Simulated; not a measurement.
## Magnetic state of CrSBr from several starts

Does CrSBr prefer parallel or opposed moments?

Program: an electronic-structure code. Level of theory: PBEsol with U = 3.5 eV on Cr d; plane-wave spin-polarised DFT, collinear, default PAW files, self-consistent single point. Results are calculated unless marked as measured.

**Measured values to reproduce.**

For CrSBr, orthorhombic layered van der Waals (vapor-solid grown single crystal, low temperature, field-polarised), “A three-stage magnetic phase transition revealed in ultrahigh-quality van der Waals magnet CrSBr” (2022, arxiv:2203.09582) gives, by magnetization: moment (saturation moment per Cr, field along c) 2.75 μB [field-polarised saturation moment at low temperature, not the zero-field ordered local …].

This is a report of a sequence of runs, with most program output left out.

### 1. The structure

Symmetry: Pmmn, No. 59, orthorhombic system. Conventional cell: a = 3.540 Å, b = 4.755 Å, c = 8.394 Å, α = 90.00°, β = 90.00°, γ = 90.00°. Nearest to Cr lie 4 S at 2.39 to 2.42 Å and 2 Br at 2.51 Å. Nearest to S lie 4 Cr at 2.39 to 2.42 Å. Br has 2 Cr at 2.51 Å nearest. Farther neighbours and most contacts between anions are not listed.

### 2. Start 1: ferro ++

The first start has every moment pointing the same way.

The input, input.yaml:

```yaml
crystal:
  lattice:
    - [3.54045614, 0.0, 0.0]
    - [0.0, 4.75547185, 0.0]
    - [0.0, 0.0, 8.39404235]
  atoms:
    - { symbol: Cr, position: [0.5, 0.0, 0.8787434], spin: 3.0 }
    - { symbol: Cr, position: [0.0, 0.5, 0.1212566], spin: 3.0 }
    - { symbol: S, position: [0.5, 0.5, 0.92950143] }
    - { symbol: S, position: [0.0, 0.0, 0.07049857] }
    - { symbol: Br, position: [0.0, 0.0, 0.66595786] }
    - { symbol: Br, position: [0.5, 0.5, 0.33404214] }
magnetization:
  spin_polarized: true
kpoints:
  mp_grid: { grid: [8, 6, 4] }
hamiltonian:
  xc: pbesol
  hubbard:
    sites: [{ species: Cr, l: d, u_eff: 3.5 }]
    projectors: ortho-atomic
scf:
  occupations: { method: fermi_dirac, width: 0.1 }
checkpoint:
  write: ground.run
  compress: false
  write_wavefunctions: false
  write_every: 100000
```

On the command line:

```bash
dft run input.yaml --threads 8 --pin off --max-ram 15360MiB --backend cpu --events-out ev --progress --plain --runs-dir out
```

Elapsed: 8.2 s, on 8 threads of Arm Neoverse V2, shared host; peak memory 0.94 GiB.

Site moment by atom:

```
atom  site moment (μB)
 Cr1              2.95
 Cr2              2.95
  S3             -0.23
  S4             -0.23
 Br5             -0.07
 Br6             -0.07
```

The run ends ferromagnetic, with moments up to 2.95 μB.

### 3. Order 2, typed as antiferro q=(1/2,1/2,0) +−+−

Wavevectors q are in fractions of the reciprocal vectors of the first cell as typed.

Now an order with opposed moments, at the same cutoff and smearing.

The shells start from the occupation matrices of the lowest run so far, in the hope that the orders share one orbital state.

The cell is doubled to 12 atoms to hold this order.

The input, input.yaml:

```yaml
crystal:
  lattice:
    - [7.08091228, 0.0, 0.0]
    - [3.54045614, 4.75547185, 0.0]
    - [0.0, 0.0, 8.39404235]
  atoms:
    - { symbol: Cr, position: [0.25, 0.0, 0.8787434], spin: 3.0 }
    - { symbol: Cr, position: [0.75, 0.0, 0.8787434], spin: -3.0 }
    - { symbol: Cr, position: [0.75, 0.5, 0.1212566], spin: 3.0 }
    - { symbol: Cr, position: [0.25, 0.5, 0.1212566], spin: -3.0 }
    - { symbol: S, position: [0.0, 0.5, 0.92950143] }
    - { symbol: S, position: [0.5, 0.5, 0.92950143] }
    - { symbol: S, position: [0.0, 0.0, 0.07049857] }
    - { symbol: S, position: [0.5, 0.0, 0.07049857] }
    - { symbol: Br, position: [0.0, 0.0, 0.66595786] }
    - { symbol: Br, position: [0.5, 0.0, 0.66595786] }
    - { symbol: Br, position: [0.0, 0.5, 0.33404214] }
    - { symbol: Br, position: [0.5, 0.5, 0.33404214] }
magnetization:
  spin_polarized: true
kpoints:
  mp_grid: { grid: [5, 6, 3] }
hamiltonian:
  xc: pbesol
  hubbard:
    occupation_matrices:
      a0_more:
        matrix:
          - [0.865, 0.0, 0.0, -0.2066, 0.0]
          - [0.0, 0.5446, 0.0, 0.0, 0.0]
          - [0.0, 0.0, 0.9799, 0.0, 0.0]
          - [-0.2066, 0.0, 0.0, 0.6346, 0.0]
          - [0.0, 0.0, 0.0, 0.0, 0.9869]
      a0_less:
        matrix:
          - [0.1037, 0.0, 0.0, 0.0759, 0.0]
          - [0.0, 0.2523, 0.0, 0.0, 0.0]
          - [0.0, 0.0, 0.0621, 0.0, 0.0]
          - [0.0759, 0.0, 0.0, 0.2006, 0.0]
          - [0.0, 0.0, 0.0, 0.0, 0.0627]
      a1_more:
        matrix:
          - [0.865, 0.0, 0.0, -0.2066, 0.0]
          - [0.0, 0.5446, 0.0, 0.0, 0.0]
          - [0.0, 0.0, 0.9799, 0.0, 0.0]
          - [-0.2066, 0.0, 0.0, 0.6346, 0.0]
          - [0.0, 0.0, 0.0, 0.0, 0.9869]
      a1_less:
        matrix:
          - [0.1037, 0.0, 0.0, 0.0759, 0.0]
          - [0.0, 0.2523, 0.0, 0.0, 0.0]
          - [0.0, 0.0, 0.0621, 0.0, 0.0]
          - [0.0759, 0.0, 0.0, 0.2006, 0.0]
          - [0.0, 0.0, 0.0, 0.0, 0.0627]
    sites:
      - { site: 0, l: d, u_eff: 3.5, starting_ns: [{ spin: up, occupation_matrix: a0_more }, { spin: down, occupation_matrix: a0_less }] }
      - { site: 1, l: d, u_eff: 3.5, starting_ns: [{ spin: up, occupation_matrix: a0_less }, { spin: down, occupation_matrix: a0_more }] }
      - { site: 2, l: d, u_eff: 3.5, starting_ns: [{ spin: up, occupation_matrix: a1_more }, { spin: down, occupation_matrix: a1_less }] }
      - { site: 3, l: d, u_eff: 3.5, starting_ns: [{ spin: up, occupation_matrix: a1_less }, { spin: down, occupation_matrix: a1_more }] }
    projectors: ortho-atomic
scf:
  occupations: { method: fermi_dirac, width: 0.1 }
  lower_state_search: "off"
checkpoint:
  write: ground.run
  compress: false
  write_wavefunctions: false
  write_every: 100000
```

The job ended after 9.7 s (8 threads; peak memory 1.9 GiB).

Site moment by atom:

```
atom  site moment (μB)
 Cr1              2.90
 Cr2             -2.90
 Cr3              2.90
 Cr4             -2.90
  S5              0.00
  S6              0.00
  S7              0.00
  S8              0.00
 Br9              0.00
Br10              0.00
Br11              0.00
Br12              0.00
```

The run ends antiferromagnetic, with moments up to 2.90 μB, 24.3 meV an atom above the first run in free energy.

### 4. Order 3, typed as antiferro +−

The density is converged from the given moments; the state reached depends on that start.

To compare like with like, the orbital state of the lowest run so far is carried over.

The input, input.yaml:

```yaml
crystal:
  lattice:
    - [3.54045614, 0.0, 0.0]
    - [0.0, 4.75547185, 0.0]
    - [0.0, 0.0, 8.39404235]
  atoms:
    - { symbol: Cr, position: [0.5, 0.0, 0.8787434], spin: 3.0 }
    - { symbol: Cr, position: [0.0, 0.5, 0.1212566], spin: -3.0 }
    - { symbol: S, position: [0.5, 0.5, 0.92950143] }
    - { symbol: S, position: [0.0, 0.0, 0.07049857] }
    - { symbol: Br, position: [0.0, 0.0, 0.66595786] }
    - { symbol: Br, position: [0.5, 0.5, 0.33404214] }
magnetization:
  spin_polarized: true
kpoints:
  mp_grid: { grid: [8, 6, 4] }
hamiltonian:
  xc: pbesol
  hubbard:
    occupation_matrices:
      a0_more:
        matrix:
          - [0.865, 0.0, 0.0, -0.2066, 0.0]
          - [0.0, 0.5446, 0.0, 0.0, 0.0]
          - [0.0, 0.0, 0.9799, 0.0, 0.0]
          - [-0.2066, 0.0, 0.0, 0.6346, 0.0]
          - [0.0, 0.0, 0.0, 0.0, 0.9869]
      a0_less:
        matrix:
          - [0.1037, 0.0, 0.0, 0.0759, 0.0]
          - [0.0, 0.2523, 0.0, 0.0, 0.0]
          - [0.0, 0.0, 0.0621, 0.0, 0.0]
          - [0.0759, 0.0, 0.0, 0.2006, 0.0]
          - [0.0, 0.0, 0.0, 0.0, 0.0627]
      a1_more:
        matrix:
          - [0.865, 0.0, 0.0, -0.2066, 0.0]
          - [0.0, 0.5446, 0.0, 0.0, 0.0]
          - [0.0, 0.0, 0.9799, 0.0, 0.0]
          - [-0.2066, 0.0, 0.0, 0.6346, 0.0]
          - [0.0, 0.0, 0.0, 0.0, 0.9869]
      a1_less:
        matrix:
          - [0.1037, 0.0, 0.0, 0.0759, 0.0]
          - [0.0, 0.2523, 0.0, 0.0, 0.0]
          - [0.0, 0.0, 0.0621, 0.0, 0.0]
          - [0.0759, 0.0, 0.0, 0.2006, 0.0]
          - [0.0, 0.0, 0.0, 0.0, 0.0627]
    sites:
      - { site: 0, l: d, u_eff: 3.5, starting_ns: [{ spin: up, occupation_matrix: a0_more }, { spin: down, occupation_matrix: a0_less }] }
      - { site: 1, l: d, u_eff: 3.5, starting_ns: [{ spin: up, occupation_matrix: a1_less }, { spin: down, occupation_matrix: a1_more }] }
    projectors: ortho-atomic
scf:
  occupations: { method: fermi_dirac, width: 0.1 }
  lower_state_search: "off"
checkpoint:
  write: ground.run
  compress: false
  write_wavefunctions: false
  write_every: 100000
```

Elapsed: 14 s, on 8 threads; peak memory 0.89 GiB.

Site moment by atom:

```
atom  site moment (μB)
 Cr1              2.90
 Cr2             -2.90
  S3              0.04
  S4             -0.04
 Br5             -0.06
 Br6              0.06
```

The run ends antiferromagnetic, with moments up to 2.90 μB, 21.9 meV an atom above the first run in free energy.

### 5. Run 4 (antiferro q=(0,1/2,0) +−+−)

A self-consistent run from these starting moments shows which magnetic state they lead to.

The shells start from the occupation matrices of the lowest run so far, in the hope that the orders share one orbital state.

The cell is doubled to 12 atoms to hold this order.

input.yaml: that of step 4 with these lines changed.

```diff
@@ -3,3 +3,3 @@
     - [3.54045614, 0.0, 0.0]
-    - [0.0, 4.75547185, 0.0]
+    - [0.0, 9.5109437, 0.0]
     - [0.0, 0.0, 8.39404235]
@@ -7,7 +7,13 @@
     - { symbol: Cr, position: [0.5, 0.0, 0.8787434], spin: 3.0 }
-    - { symbol: Cr, position: [0.0, 0.5, 0.1212566], spin: -3.0 }
-    - { symbol: S, position: [0.5, 0.5, 0.92950143] }
+    - { symbol: Cr, position: [0.5, 0.5, 0.8787434], spin: -3.0 }
+    - { symbol: Cr, position: [0.0, 0.25, 0.1212566], spin: 3.0 }
+    - { symbol: Cr, position: [0.0, 0.75, 0.1212566], spin: -3.0 }
+    - { symbol: S, position: [0.5, 0.25, 0.92950143] }
+    - { symbol: S, position: [0.5, 0.75, 0.92950143] }
     - { symbol: S, position: [0.0, 0.0, 0.07049857] }
+    - { symbol: S, position: [0.0, 0.5, 0.07049857] }
     - { symbol: Br, position: [0.0, 0.0, 0.66595786] }
-    - { symbol: Br, position: [0.5, 0.5, 0.33404214] }
+    - { symbol: Br, position: [0.0, 0.5, 0.66595786] }
+    - { symbol: Br, position: [0.5, 0.25, 0.33404214] }
+    - { symbol: Br, position: [0.5, 0.75, 0.33404214] }
 magnetization:
@@ -15,3 +21,3 @@
 kpoints:
-  mp_grid: { grid: [8, 6, 4] }
+  mp_grid: { grid: [8, 3, 4] }
 hamiltonian:
@@ -50,3 +56,5 @@
       - { site: 0, l: d, u_eff: 3.5, starting_ns: [{ spin: up, occupation_matrix: a0_more }, { spin: down, occupation_matrix: a0_less }] }
-      - { site: 1, l: d, u_eff: 3.5, starting_ns: [{ spin: up, occupation_matrix: a1_less }, { spin: down, occupation_matrix: a1_more }] }
+      - { site: 1, l: d, u_eff: 3.5, starting_ns: [{ spin: up, occupation_matrix: a0_less }, { spin: down, occupation_matrix: a0_more }] }
+      - { site: 2, l: d, u_eff: 3.5, starting_ns: [{ spin: up, occupation_matrix: a1_more }, { spin: down, occupation_matrix: a1_less }] }
+      - { site: 3, l: d, u_eff: 3.5, starting_ns: [{ spin: up, occupation_matrix: a1_less }, { spin: down, occupation_matrix: a1_more }] }
     projectors: ortho-atomic
```

Run time: 10 s. Hardware: 8 threads; peak memory 1.9 GiB.

The run ends antiferromagnetic, with moments up to 2.94 μB, 13.8 meV an atom above the first run in free energy.

### 6. Start 5: antiferro q=(1/2,0,0) +−+−

To compare like with like, the orbital state of the lowest run so far is carried over.

The cell is doubled to 12 atoms to hold this order.

This run holds the same structure in another cell (a 3.540 → 7.081 Å, b 9.511 → 4.755 Å).

input.yaml, the sections that differ from step 5:

```yaml
crystal:
  lattice:
    - [7.08091228, 0.0, 0.0]
    - [0.0, 4.75547185, 0.0]
    - [0.0, 0.0, 8.39404235]
  atoms:
    - { symbol: Cr, position: [0.25, 0.0, 0.8787434], spin: 3.0 }
    - { symbol: Cr, position: [0.75, 0.0, 0.8787434], spin: -3.0 }
    - { symbol: Cr, position: [0.0, 0.5, 0.1212566], spin: 3.0 }
    - { symbol: Cr, position: [0.5, 0.5, 0.1212566], spin: -3.0 }
    - { symbol: S, position: [0.25, 0.5, 0.92950143] }
    - { symbol: S, position: [0.75, 0.5, 0.92950143] }
    - { symbol: S, position: [0.0, 0.0, 0.07049857] }
    - { symbol: S, position: [0.5, 0.0, 0.07049857] }
    - { symbol: Br, position: [0.0, 0.0, 0.66595786] }
    - { symbol: Br, position: [0.5, 0.0, 0.66595786] }
    - { symbol: Br, position: [0.25, 0.5, 0.33404214] }
    - { symbol: Br, position: [0.75, 0.5, 0.33404214] }
kpoints:
  mp_grid: { grid: [4, 6, 4] }
# magnetization, hamiltonian, scf, checkpoint: as in step 5
```

Wall time 13 s (8 threads); peak memory 2.1 GiB.

The run ends antiferromagnetic, with moments up to 2.89 μB, 21.5 meV an atom above the first run in free energy.

### 7. Energies of the orders

Lowest of the starts tried; no proof of the ground state. Ranking, by row:

```
                 typed order        final state  order kept  energy over the lowest (meV an atom)  energy (meV a magnetic atom)  largest moment (μB)  net moment (μB a cell)  atoms
                    ferro ++      ferromagnetic         yes                                     0                             0                 2.95                   6.001      6
  antiferro q=(0,1/2,0) +-+-  antiferromagnetic         yes                                 13.84                         41.52                2.942                       0     12
  antiferro q=(1/2,0,0) +-+-  antiferromagnetic         yes                                 21.53                         64.59                2.887                       0     12
                antiferro +-  antiferromagnetic         yes                                 21.95                         65.83                2.898                       0      6
antiferro q=(1/2,1/2,0) +-+-  antiferromagnetic         yes                                 24.26                         72.77                2.903                       0     12
```

### 8. Check by the couplings

Couplings from a run on the lowest state (constrained moments), the nearest shells, then any above a tenth of the largest J:

```
 pair  distance (Å)  mean J (meV)  range within the shell (meV)
Cr–Cr          3.54          8.59                             0
Cr–Cr          3.60          7.87                             0
Cr–Cr          4.76          2.80                             0
Cr–Cr          5.93        -0.154                             0
Cr–Cr          6.16        0.0606                             0
Cr–Cr          7.02        0.0337                             0
Cr–Cr          7.08        -0.684                             0
Cr–Cr          7.63         0.449                             0
```

With E = −Σ J e·e over ordered pairs, summed pair by pair out to 11.94 Å, the orders cost (meV a magnetic atom):

```
                 typed order  self-consistent  from the couplings
                    ferro ++              0.0                 0.0
  antiferro q=(0,1/2,0) +-+-             41.5                43.6
  antiferro q=(1/2,0,0) +-+-             64.6                66.9
                antiferro +-             65.8                67.2
antiferro q=(1/2,1/2,0) +-+-             72.8                79.3
```

### 9. What came out

| Property | Result |
| --- | --- |
| lowest state found | ferromagnetic (typed ferro ++) |
| largest site moment in that state | 2.95 μB |
| net moment a cell in that state | 6 μB |
| next state | antiferromagnetic, 41.5 meV a magnetic atom higher |

Of the runs that finished, the ferromagnetic state from the start «ferro ++» lies lowest, with moments up to 2.95 μB, 42 meV a magnetic atom below the next, an antiferromagnetic state. The moments on Cr change by no more than 3 % between the orders, so they keep their size. The couplings rank the orders as the self-consistent runs do; the largest miss is 6.51 meV, on an order at 72.8 meV.

**Limits.** The k meshes of the cells are not all equivalent, which blurs small differences. Only 5 distinct end states were reached, which is no proof of the ground state: further patterns and wavevectors are not in the ranking. Computed site moments are spin alone, and a bulk measurement is set against the net moment of the parallel state; measured ones hold the orbital part as well. The cell is a computed entry of a database, at its computed volume; whether it is the phase that this substance takes at low temperature was not checked, so the results belong to this structure alone.

Calculation against experiment:

| quantity | measured | PBEsol with U = 3.5 eV on Cr d |
| --- | --- | --- |
| moment (net of the parallel state, a Cr) (μB) | 2.75 | 3.00 (+9.1 %) |

Measured values from arxiv:2203.09582 (2022).

How well it matches: The moment is off by +9.1 %. No cell relaxation is part of this session.

[Logs and program files are shortened in this print: banners, set-up blocks, solver, clock and traceback lines can be left out without a mark of their own.]

[Logs are printed without paths, hosts, clocks, repeated set-up lines and the standing remarks that a program may print on its own settings, such as how far it seeks lower states.]

[Hosts, paths, dates, database ids (printed as entryN), source tags and the programs' standing remarks are cut or masked in the printed files.]

[Where a cell is said to come from a database of computed structures, the database is the Materials Project.]
